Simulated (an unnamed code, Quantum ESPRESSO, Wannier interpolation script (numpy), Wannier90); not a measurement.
# NiPt: anomalous Hall and Nernst conductivities from Wannier functions, part 2 of 3

How large a transverse current does the Berry curvature of NiPt drive, and how does it follow the filling?

unnamed code; PBE, plane waves, spinors with spin–orbit coupling; Wannier interpolation.

So far. Step 2 (The state with spin–orbit coupling): The run ends ferromagnetic, in the typed pattern. Step 3 (The Wannier set): The run wrote the overlaps, projections and energies for the next step.

## 4. Sums over the zone

Level of this step: Wannier interpolation of PBE plane-wave DFT on spinors with spin-orbit coupling, norm-conserving fully relativistic potentials; rigid bands, intrinsic parts; majority spin along the axis (Wannier interpolation script (numpy)).

Now the model is summed over the zone. Several meshes show the convergence; the finer ones use the symmetry of the state to skip equivalent points.

A script picks the subspace from the projections, lowers the spread by a short descent, and takes spin and orbital operators from the orthonormalised projections. Pairs of states closer than 0.02 eV are damped in the spin and orbital sums (the key broadening serves the optics alone). Meshes are rounded to multiples of the Wannier mesh, and the results are averaged over the point group, which imposes its zeros and equalities. The tops of the windows are set anew from the energies on the Wannier mesh. The key l_leaves_out drops the listed p shells from the orbital operator. Vectors are given as (σ_yz, σ_zx, σ_xy). The axis is that of the majority spin, which the programs print as a positive magnetization (up less down electrons); the magnetic moment of electrons points against their spin, so papers that count along it give the other sign.

berry.in reads:

```
seed = w
model = projections
fermi_energy = 20.76205
temperature = 300
threads = 2
electrons = 20
moments = 0.000 0.000 0.755  -0.000 0.000 0.187
meshes = 18 18 18  36 36 36  54 54 54
reduce_mesh = true
outer_window = 10.8 63.58
frozen_window = 10.8 23.76
subspace_iterations = 15
spread_steps = 150
start = atomic
l_leaves_out = 2 5  # p shells of the metals
broadening = 0.1
plane = -0.0 -0.5 -0.5  0 1 0  0 0 1
plane_points = 61
node_window = 0.2
node_mesh = 14
tight_binding_limit = true
bands_file = bands.tsv
path = 0 0 0  0.5 0.5 0.5  0.81057397 0.18942603 0.5  0.5 -0.18942603 0.18942603  0.5 0 -0  0 0 0
check_window = 1.5
```

Started as:

```sh
python berry.py berry.in
```

Log:

```text
Wannier interpolation of Berry-phase quantities

 bands 86, functions 36, k-points 216 (6 6 6), neighbours 8
 states in the outer window: 62 to 69; frozen: 20 to 24
 subspace: Omega_I = 24.7057 A^2 after 15 iterations; least singular value of the projections 5.83e-02; spread descent 69 steps; share on the trial orbitals 0.9912
 total spread 40.0128 A^2
   n      centre (A)                     spread (A^2)
   1    0.0000    0.0000    0.0000     1.3589
   2    0.0000    0.0000    0.0000     1.3685
   3    0.0000    0.0000    0.0000     1.7093
   4    0.0000    0.0000    0.0000     1.7399
   5    0.0000    0.0000    0.0000     1.5969
   6    0.0000    0.0000    0.0000     1.6124
[...]
sums are averaged over 12 operations of the point group (6 with time reversal)
 Fermi level of the model for 20 electrons at 300 K: 20.7690 eV (+7 meV from the typed one)

 bands on the path within 1.5 eV of the Fermi level: miss against the run's own, r.m.s. 3.2 meV, largest 39 meV (1140 levels)
 model ready after 41 s

 anomalous Hall conductivity at the Fermi level (S/cm)
   mesh            T = 0: yz          zx          xy    |  T: yz          zx          xy       seconds   points summed
   18   18   18          0.0         0.0       280.3  |         0.0         0.0       422.6       9.1      5832
   36   36   36          0.0         0.0       -78.9  |         0.0         0.0       118.3      10.6      6912
   54   54   54          0.0         0.0       -19.9  |         0.0         0.0       195.8      25.2     18360
 mesh 18 18 18: spin Hall z:xy x:yz y:zx    1573.9    2281.6     875.6; orbital    1663.3    1305.8    1586.8; Nernst   0.000   0.000  -4.877
 mesh 36 36 36: spin Hall z:xy x:yz y:zx    1572.7    2058.0     651.4; orbital    1778.2    1233.0    1574.2; Nernst   0.000   0.000  -6.473
 mesh 54 54 54: spin Hall z:xy x:yz y:zx    1590.6    2209.9     752.6; orbital    1744.1    1309.3    1604.8; Nernst   0.000   0.000  -3.014
 without the off-diagonal position elements, mesh 36 36 36, at T:         0.0         0.0       123.8
 largest part removed by the averaging on the shifted mesh 18 18 18 (noise of model and mesh): ahc 205, shc 112, ohc 83

 at the Fermi level, T = 300 K: states below 19.999, density of states 3.206 /eV a cell
 anomalous Nernst conductivity yz zx xy (A/(m K)):     0.000     0.000    -3.014
 plasma energies xx yy zz (eV):    6.241    6.241    4.985
 spin moment of the model (muB):    0.000    0.000    0.979
 orbital moment about the atoms (muB):   0.0000   0.0000   0.1031
 spin Hall conductivity ((hbar/e) S/cm); rows current, columns field
   x      -270.9        0.0        0.0
             0.0      270.9     2209.9
             0.0     -752.6        0.0
   y         0.0      270.9    -2209.9
           270.9        0.0        0.0
           752.6        0.0        0.0
   z         0.0     1590.6        0.0
         -1590.6        0.0        0.0
             0.0        0.0        0.0
 orbital (atom-centred) Hall conductivity ((hbar/e) S/cm); rows current, columns field
   x      -333.7        0.0        0.0
             0.0      333.7     1309.3
             0.0    -1604.8        0.0
   y         0.0      333.7    -1309.3
           333.7        0.0        0.0
          1604.8        0.0        0.0
   z         0.0     1744.1        0.0
         -1744.1        0.0        0.0
             0.0        0.0        0.0
[...]
curvature map on 61 x 61 points: largest |Omega| x y z (A^2)      205.4      123.3      150.9

 touching points of neighbouring bands within 0.2 eV: 40 found (19 s; the search isn't exhaustive)
    k (fractional)              lower band  E-EF (eV)  Chern number
   0.0151   0.0135   0.0135       20      -0.170 line or unresolved
   0.3741  -0.1952  -0.1952       18      -0.063 line or unresolved
  -0.1952   0.3741  -0.1952       18      -0.063 line or unresolved
  -0.1946  -0.1946   0.3745       18      -0.062 line or unresolved
   0.1946   0.1946  -0.3745       18      -0.062 line or unresolved
  -0.3741   0.1952   0.1952       18      -0.063 line or unresolved
   0.1952  -0.3741   0.1952       18      -0.063 line or unresolved
   0.0260   0.0260   0.0260       21      -0.164       +1
   0.0281   0.0281  -0.3260       21      -0.029       +1
  -0.3260   0.0281   0.0281       21      -0.029       +1
   0.0281  -0.3260   0.0281       21      -0.029       +1
   0.3131  -0.0537   0.0962       21       0.096 line or unresolved
  -0.0537   0.3131   0.0962       21       0.096 line or unresolved
  -0.0536   0.0962   0.3132       21       0.096 line or unresolved
   0.0962  -0.0536   0.3132       21       0.096 line or unresolved
   0.3130   0.0960  -0.0538       21       0.096 line or unresolved
   0.0960   0.3131  -0.0538       21       0.096 line or unresolved
   0.3903   0.3903  -0.1650       17      -0.048 line or unresolved
   0.3903  -0.1647   0.3905       17      -0.047 line or unresolved
  -0.1647   0.3903   0.3905       17      -0.047 line or unresolved
  -0.0962   0.0536  -0.3132       21       0.096 line or unresolved
   0.0536  -0.0962  -0.3132       21       0.096 line or unresolved
  -0.3131   0.0537  -0.0962       21       0.096 line or unresolved
   0.0537  -0.3131  -0.0962       21       0.096 line or unresolved
  -0.3130  -0.0960   0.0538       21       0.096 line or unresolved
  -0.0960  -0.3131   0.0538       21       0.096 line or unresolved
   0.1108  -0.4100  -0.4003       17       0.031       +1
  -0.4003  -0.4100   0.1109       17       0.031       +1
  -0.4100   0.1108  -0.4003       17       0.031       +1
  -0.3723  -0.4474  -0.0354       20       0.103       +1
  -0.3722  -0.0355  -0.4473       20       0.103       +1
  -0.0355  -0.3722  -0.4473       20       0.103       +1
  -0.0036  -0.0036   0.4034       19      -0.022 line or unresolved
  -0.0038   0.4031  -0.0040       19      -0.021 line or unresolved
   0.4031  -0.0038  -0.0040       19      -0.021 line or unresolved
   0.4474   0.3723   0.0354       20       0.103       -1
   0.0355   0.3722   0.4473       20       0.103       -1
   0.3722   0.0355   0.4473       20       0.103       -1
   0.3643   0.3928  -0.1045       16      -0.191       -1
   0.3643  -0.1044   0.3928       16      -0.191       -1

 done after 123 s
```

Wall time 2.1 min (2 threads of Arm Neoverse V2, shared host); peak memory 0.97 GiB; 3 min of CPU time.

The model follows the run's bands within 1.5 eV of the Fermi energy to 3.2 meV r.m.s. and 39 meV at worst, inside the 50 and 400 meV that were set as limits.

Wannier model against the run's bands. Electronic bands along the path, in eV, zero at the Fermi level of the self-consistent run; # counts the bands kept:

```csv
point,#16,#17,#18,#19,#20,#21,#22,#23
Γ,-1.25,-0.77,-0.71,-0.56,-0.15,-0.15,-0.12,0.19
0.53 of the way,-1.58,-1.40,-1.38,-0.93,-0.85,-0.85,-0.55,-0.20
T,-1.47,-1.45,-1.45,-1.23,-1.11,-1.03,-0.87,-0.65
0.53 of the way,-1.14,-1.12,-1.02,-0.85,-0.35,-0.11,0.40,0.56
H2,-0.92,-0.79,-0.49,-0.01,0.18,4.44,4.59,4.65
0.53 of the way,-0.89,-0.82,-0.54,-0.09,0.14,4.41,4.50,4.60
H0,-0.92,-0.79,-0.49,-0.01,0.18,4.44,4.59,4.65
0.53 of the way,-0.87,-0.84,-0.74,-0.14,0.02,2.96,3.22,3.63
L,-0.92,-0.81,0.06,0.22,0.35,1.38,1.85,3.50
0.47 of the way,-1.59,-1.37,-0.99,-0.86,-0.77,-0.39,-0.06,4.26
Γ,-1.25,-0.77,-0.71,-0.56,-0.15,-0.15,-0.12,0.19
```

The same for DFT:

```
point    #16    #17    #18    #19    #20    #21    #22    #23
    Γ  -1.25  -0.77  -0.71  -0.56  -0.15  -0.15  -0.12   0.19
    T  -1.47  -1.45  -1.45  -1.23  -1.11  -1.03  -0.87  -0.65
   H2  -0.92  -0.79  -0.49   0.00   0.18   4.12   4.31   4.46
   H0  -0.92  -0.79  -0.49   0.00   0.18   4.12   4.31   4.46
    L  -0.92  -0.81   0.06   0.22   0.35   1.38   1.85   3.45
    Γ  -1.25  -0.77  -0.71  -0.56  -0.15  -0.15  -0.12   0.19
```

On the meshes from coarse to fine the Hall conductivity along the spin axis at 300 K reads 423, 118 and 196 S/cm. The last step changes it by about 40 %, so the sum is not converged.

On the meshes from coarse to fine the spin Hall component z:xy at 300 K reads 1574, 1573 and 1591 (hbar/e) S/cm. The last step changes it by about 1 %, so at the Fermi energy the sum has settled for this model.

T = 300 K, mesh [54, 54, 54]. Table of anomalous Hall conductivity, xy by shift of the Fermi energy, zero at the neutral filling:

| shift of the Fermi energy (eV) | anomalous Hall conductivity, xy (S/cm) |
| --- | --- |
| -1.50 | -879 |
| -1.40 | -906 |
| -1.35 | -482 |
| -1.25 | -152 |
| -1.20 | -371 |
| -1.10 | -730 |
| -1.00 | -617 |
| -0.95 | -936 |
| -0.85 | -2338 |
| -0.75 | -2359 |
| -0.70 | -1824 |
| -0.60 | -1342 |
| -0.55 | -1199 |
| -0.45 | -938 |
| -0.35 | -768 |
| -0.30 | -611 |
| -0.20 | -249 |
| -0.10 | 77.7 |
| -0.05 | 61.8 |
| 0.00 | 196 |
| 0.05 | 422 |
| 0.10 | 570 |
| 0.20 | 383 |
| 0.30 | 435 |
| 0.35 | 729 |
| 0.45 | 785 |
| 0.55 | 732 |
| 0.60 | 705 |
| 0.70 | 577 |
| 0.75 | 468 |
| 0.85 | 294 |
| 0.95 | 226 |
| 1.00 | 207 |
| 1.10 | 171 |
| 1.20 | 149 |
| 1.25 | 151 |
| 1.35 | 129 |
| 1.40 | 106 |
| 1.50 | 88.1 |

T = 300 K, mesh [54, 54, 54]. The spin Hall conductivity, z:xy by shift of the Fermi energy, zero at the neutral filling:

shift of the Fermi energy (eV), spin Hall conductivity, z:xy ((hbar/e) S/cm) and a bar from the least value:
```
    -1.50       -660 ##
    -1.40       -805 
    -1.35       -595 ##
    -1.25       -212 #######
    -1.20       -128 ########
    -1.10        -41 #########
    -1.00        202 ###########
    -0.95        281 ############
    -0.85        665 #################
    -0.75        942 ####################
    -0.70       1006 ####################
    -0.60       1207 #######################
    -0.55       1288 ########################
    -0.45       1292 ########################
    -0.35       1233 #######################
    -0.30       1266 #######################
    -0.20       1494 ##########################
    -0.10       1523 ##########################
    -0.05       1549 ###########################
     0.00       1591 ###########################
     0.05       1680 ############################
     0.10       1852 ##############################
     0.20       1846 ##############################
     0.30       1780 #############################
     0.35       1716 ############################
     0.45       1504 ##########################
     0.55       1350 ########################
     0.60       1260 #######################
     0.70       1020 #####################
     0.75        902 ###################
     0.85        732 #################
     0.95        621 ################
     1.00        575 ################
     1.10        515 ###############
     1.20        467 ##############
     1.25        432 ##############
     1.35        401 ##############
     1.40        405 ##############
     1.50        392 ##############
```

The orbital current is built from atom-centred L of d and f shells and p of p-block atoms; its size, and at times its sign, hang on that choice and on the model.

T = 300 K, mesh [54, 54, 54]. Orbital Hall conductivity, z:xy against shift of the Fermi energy, zero at the neutral filling:

| shift of the Fermi energy (eV) | orbital Hall conductivity, z:xy ((hbar/e) S/cm) |
| --- | --- |
| -1.50 | 4590 |
| -1.40 | 4515 |
| -1.30 | 4722 |
| -1.20 | 4841 |
| -1.10 | 4697 |
| -1.00 | 4560 |
| -0.90 | 4091 |
| -0.80 | 3619 |
| -0.65 | 3124 |
| -0.55 | 3022 |
| -0.45 | 2843 |
| -0.35 | 2578 |
| -0.25 | 2379 |
| -0.15 | 2141 |
| -0.05 | 1936 |
| 0.00 | 1744 |
| 0.05 | 1548 |
| 0.15 | 1293 |
| 0.25 | 967 |
| 0.35 | 438 |
| 0.45 | 201 |
| 0.55 | 101 |
| 0.65 | 74.7 |
| 0.80 | 70.7 |
| 0.90 | 126 |
| 1.00 | 203 |
| 1.10 | 262 |
| 1.20 | 322 |
| 1.30 | 381 |
| 1.40 | 435 |
| 1.50 | 484 |

Sign(Ω) log10(1 + |Ω|/Å²), Ω along z of the filled states over k along [0.0, 1.0, 0.0] and k along [0.0, 0.0, 1.0].

Ten even steps from '0' (-1.14) to '9' (1.56), each cell a mean:
```
751233334432454565444443333177
322233222110367864444444556653
222321122334467334565555667752
333212334444451234465544436643
332123444444444444444444445543
331234444444344444444444445444
431344444444444444444444455444
421444444444444444444444467444
211444443444444455554444455444
455545344444455666544444434465
449714444444568975444444413874
478314444444579865444444417944
564434444445666554444443545554
444554444455554444444344444112
444764444444444444444444444124
444554444444444444444444443134
444544444444444443444444432133
345544444444444444444444321233
346634445564432154444433212333
257766555565433764433221123222
356655444444468763011222332223
771333344444565454234433332157
```
Columns: k along [0.0, 1.0, 0.0] from -0.5 to 0.5; rows upwards: k along [0.0, 0.0, 1.0] from -0.5 to 0.5.

Touching points found near the Fermi energy:

| k1 | k2 | k3 | lower band of the model | E - EF (eV) | Chern number (0: line or unresolved) |
| --- | --- | --- | --- | --- | --- |
| 0.0151 | 0.0135 | 0.0135 | 20 | -0.17 | 0 |
| 0.3741 | -0.1952 | -0.1952 | 18 | -0.063 | 0 |
| -0.1952 | 0.3741 | -0.1952 | 18 | -0.063 | 0 |
| -0.1946 | -0.1946 | 0.3745 | 18 | -0.062 | 0 |
| 0.1946 | 0.1946 | -0.3745 | 18 | -0.062 | 0 |
| -0.3741 | 0.1952 | 0.1952 | 18 | -0.063 | 0 |
| 0.1952 | -0.3741 | 0.1952 | 18 | -0.063 | 0 |
| 0.026 | 0.026 | 0.026 | 21 | -0.164 | 1 |
| 0.0281 | 0.0281 | -0.326 | 21 | -0.029 | 1 |
| -0.326 | 0.0281 | 0.0281 | 21 | -0.029 | 1 |
| 0.0281 | -0.326 | 0.0281 | 21 | -0.029 | 1 |
| 0.3131 | -0.0537 | 0.0962 | 21 | 0.096 | 0 |
| -0.0537 | 0.3131 | 0.0962 | 21 | 0.096 | 0 |
| -0.0536 | 0.0962 | 0.3132 | 21 | 0.096 | 0 |
| 0.0962 | -0.0536 | 0.3132 | 21 | 0.096 | 0 |
| 0.313 | 0.096 | -0.0538 | 21 | 0.096 | 0 |
| 0.096 | 0.3131 | -0.0538 | 21 | 0.096 | 0 |
| 0.3903 | 0.3903 | -0.165 | 17 | -0.048 | 0 |
| 0.3903 | -0.1647 | 0.3905 | 17 | -0.047 | 0 |
| -0.1647 | 0.3903 | 0.3905 | 17 | -0.047 | 0 |
| -0.0962 | 0.0536 | -0.3132 | 21 | 0.096 | 0 |
| 0.0536 | -0.0962 | -0.3132 | 21 | 0.096 | 0 |
| -0.3131 | 0.0537 | -0.0962 | 21 | 0.096 | 0 |
| 0.0537 | -0.3131 | -0.0962 | 21 | 0.096 | 0 |
| -0.313 | -0.096 | 0.0538 | 21 | 0.096 | 0 |
| -0.096 | -0.3131 | 0.0538 | 21 | 0.096 | 0 |
| 0.1108 | -0.41 | -0.4003 | 17 | 0.031 | 1 |
| -0.4003 | -0.41 | 0.1109 | 17 | 0.031 | 1 |
| -0.41 | 0.1108 | -0.4003 | 17 | 0.031 | 1 |
| -0.3723 | -0.4474 | -0.0354 | 20 | 0.103 | 1 |
| -0.3722 | -0.0355 | -0.4473 | 20 | 0.103 | 1 |
| -0.0355 | -0.3722 | -0.4473 | 20 | 0.103 | 1 |
| -0.0036 | -0.0036 | 0.4034 | 19 | -0.022 | 0 |
| -0.0038 | 0.4031 | -0.004 | 19 | -0.021 | 0 |
| 0.4031 | -0.0038 | -0.004 | 19 | -0.021 | 0 |
| 0.4474 | 0.3723 | 0.0354 | 20 | 0.103 | -1 |
| 0.0355 | 0.3722 | 0.4473 | 20 | 0.103 | -1 |
| 0.3722 | 0.0355 | 0.4473 | 20 | 0.103 | -1 |
| 0.3643 | 0.3928 | -0.1045 | 16 | -0.191 | -1 |
| 0.3643 | -0.1044 | 0.3928 | 16 | -0.191 | -1 |

Lorentzian half width 0.1 eV; sound only where both levels lie in the frozen window. The interband conductivity by photon energy:

| photon energy (eV) | Re xx = Re yy (S/cm) | Re zz (S/cm) | Re xy (S/cm) | Im xy (S/cm) |
| --- | --- | --- | --- | --- |
| 0.0000 | 6006 | 6393 | 210 | 0 |
| 0.2500 | 7447 | 8962 | -148 | 630 |
| 0.5000 | 7676 | 8731 | -733 | -17 |
| 0.7500 | 7699 | 7845 | -432 | -231 |
| 1.0000 | 7232 | 7003 | -347 | -286 |
| 1.2500 | 6852 | 6711 | -276 | -388 |
| 1.5000 | 6660 | 6535 | -72 | -396 |
| 1.7500 | 6184 | 6454 | -13 | -300 |
| 2.0000 | 5450 | 6374 | 55 | -356 |
| 2.2500 | 4584 | 5443 | 163 | -214 |
| 2.5000 | 4075 | 4547 | 116 | -115 |
| 2.7500 | 3900 | 4166 | 100 | -93 |
| 3.0000 | 3901 | 3955 | 56 | -72 |
| 3.2500 | 4022 | 3710 | 77 | -72 |
| 3.5000 | 3876 | 3547 | 78 | -21 |
| 3.7500 | 3819 | 3373 | 17 | -5 |
| 4.0000 | 3685 | 3245 | -26 | -32 |
| 4.2500 | 3491 | 3212 | 4 | -83 |
| 4.5000 | 3265 | 3149 | 53 | -59 |
| 4.7500 | 3034 | 3196 | 11 | -32 |
| 5.0000 | 3065 | 3260 | 3 | -56 |
| 5.2500 | 2954 | 3358 | 28 | -61 |
| 5.5000 | 2965 | 3427 | 25 | -47 |
| 5.7500 | 3049 | 3402 | 22 | -52 |
| 6.0000 | 3191 | 3408 | 27 | -58 |

(Part 2 of 3 ends here.)

[Logs and program files are shortened in this print: banners, set-up blocks, solver, clock and traceback lines can be left out without a mark of their own.]

[Logs are printed without paths, hosts, clocks, repeated set-up lines and the standing remarks that a program may print on its own settings, such as how far it seeks lower states.]

[Hosts, paths, dates, database ids (printed as entryN), source tags and the programs' standing remarks are cut or masked in the printed files.]

[Where a cell is said to come from a database of computed structures, the database is the Materials Project.]

[Lattice constants of own cells that a recipe calls measured were typed without a cited source.]

[This study's Quantum ESPRESSO runs used version 7.5.]
